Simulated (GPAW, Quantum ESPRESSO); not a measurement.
Consider SnP (I4mm).

```xyz
2
Lattice="-1.9155 1.9155 2.9815 1.9155 -1.9155 2.9815 1.9155 1.9155 -2.9815" Properties=species:S:1:pos:R:3 pbc="T T T"
Sn    0.0000    0.0000    0.0000
P     0.0000    0.0000    2.5522
```

Absorber: atom 2, with 1 Sn at 2.55 Å and 4 Sn at 2.74 Å (distorted square pyramidal, site symmetry 4mm). Method: Quantum ESPRESSO XSpectra, LDA, excited-electron core hole (neutral cell), 8-atom cell with 5.4 Å between holes, 6×6×6 k points, dipole transitions, Lorentzian half width 0.3 eV up to 4 eV, rising linearly to 2.5 eV at 25 eV.

**Question.** Predict the near-edge structure at the P K edge.

Main maxima up to 24 eV above the zero (height): 2.3 eV (1.91) and 3.9 eV (2.24). A K edge sees empty p states on the absorber. The total-energy difference is 2146.76 eV. One term is added: -15.84 eV, since the hole is spin-paired here and a spin-polarised one costs that much less in the free atom (computed apart). The photon energy is then 2130.92 eV. The functional leaves an error in such absolute values: in the free atom LDA prices this hole 8.5 eV below PBE (computed apart), and PBE is itself good to a few eV.

The P K spectrum (energy from the energy zero of the input (xe0, at the border of filled and empty states); intensity scaled to a mean of 1 over the first 20 eV; the points at xe0, where the cut of filled states can leave a spike, are interpolated; polarised curves are means over the symmetry-equivalent atoms):

```
E (eV)  isotropic  ε ⊥ c  ε ∥ c
  -2.0       0.05   0.05   0.05
  -1.5       0.07   0.07   0.07
  -1.0       0.09   0.10   0.09
  -0.5       0.16   0.17   0.14
   0.0       0.42   0.47   0.34
   0.5       0.66   0.69   0.60
   1.0       0.69   0.66   0.75
   1.5       0.97   0.77   1.36
   2.0       1.63   1.26   2.38
   2.5       1.81   1.55   2.32
   3.0       1.93   1.91   1.98
   3.5       2.09   2.32   1.63
   4.0       2.22   2.51   1.62
   4.5       1.69   1.75   1.58
   5.0       1.52   1.61   1.33
   5.5       1.41   1.50   1.23
   6.0       1.24   1.32   1.07
   6.5       1.07   1.15   0.92
   7.0       0.96   1.03   0.83
   7.5       0.82   0.88   0.71
   8.0       0.68   0.71   0.62
   8.5       0.62   0.63   0.60
   9.0       0.60   0.59   0.63
   9.5       0.60   0.55   0.69
  10.0       0.62   0.55   0.77
  10.5       0.67   0.57   0.88
  11.0       0.74   0.61   0.98
  11.5       0.78   0.67   1.02
  12.0       0.82   0.73   1.00
  12.5       0.84   0.78   0.95
  13.0       0.84   0.81   0.90
  13.5       0.83   0.81   0.88
  14.0       0.83   0.81   0.87
  14.5       0.85   0.83   0.88
  15.0       0.86   0.85   0.88
  15.5       0.86   0.86   0.87
  16.0       0.85   0.85   0.86
  16.5       0.84   0.84   0.84
  17.0       0.83   0.83   0.83
  17.5       0.83   0.83   0.83
  18.0       0.83   0.83   0.83
  18.5       0.83   0.83   0.82
  19.0       0.83   0.84   0.82
  19.5       0.84   0.86   0.81
  20.0       0.85   0.87   0.81
  20.5       0.86   0.89   0.81
  21.0       0.88   0.91   0.81
  21.5       0.89   0.93   0.81
  22.0       0.90   0.94   0.82
  22.5       0.92   0.96   0.83
  23.0       0.94   0.98   0.85
  23.5       0.96   1.00   0.87
  24.0       0.97   1.01   0.90
  24.5       0.99   1.02   0.92
  25.0       0.99   1.02   0.94
  25.5       0.99   1.01   0.95
  26.0       0.98   1.00   0.96
  26.5       0.97   0.98   0.95
  27.0       0.95   0.95   0.95
  27.5       0.93   0.93   0.94
  28.0       0.92   0.91   0.93
  28.5       0.91   0.90   0.93
  29.0       0.91   0.90   0.93
  29.5       0.91   0.89   0.93
  30.0       0.91   0.89   0.94
  30.5       0.91   0.90   0.94
  31.0       0.91   0.90   0.94
  31.5       0.91   0.90   0.93
  32.0       0.90   0.89   0.92
```

The primitive cell holds an odd number of electrons, so a spin-paired run has to come out metallic; that is right for a metal, but some such compounds are magnetic or distorted insulators. The holes are only 5.4 Å apart, so the shape is probably not converged with cell size; no larger cell was run here. The structure is a published determination, not relaxed.

What the underlying runs cost (LDA, SnP, cutoff 47 Ry), on shared hosts:

| program | run | atoms | k-mesh | core hole | hardware | wall time |
| --- | --- | --- | --- | --- | --- | --- |
| Quantum ESPRESSO's pw.x | SCF | 2 | 10×10×10 | – | 4 MPI ranks of Arm Neoverse V2 | 8.8 s |
| Quantum ESPRESSO's pw.x | SCF | 8 | 5×5×5 | XCH | 4 MPI ranks of Arm Neoverse V2 | 29 s |
| Quantum ESPRESSO's xspectra.x | a stored spectrum broadened anew | 8 | 6×6×6 | XCH | 1 thread of Arm Neoverse V2 | 5.7 s |

Each time is that of one step. Some steps read the files of earlier runs, which need not all be listed here.

[Banner, clock and machine lines of the logs are left out without a mark of their own.]

[Logs are printed without paths, hosts, clocks, repeated set-up lines and the standing remarks that a program may print on its own settings, such as how far it seeks lower states.]

[Hosts, paths, dates, database ids (printed as entryN), source tags and the programs' standing remarks are cut or masked in the printed files.]

[Lists of maxima count a maximum above −3 eV only where it reaches 4 % of the highest in the window and stands out from its surroundings by 2 % of it (1.5 % where it reaches 55 %); shoulders and weaker maxima are passed over, and of the rest the first, up to two pre-edge ones and the few strongest are named.]

[This study's Quantum ESPRESSO runs used version 7.5.]
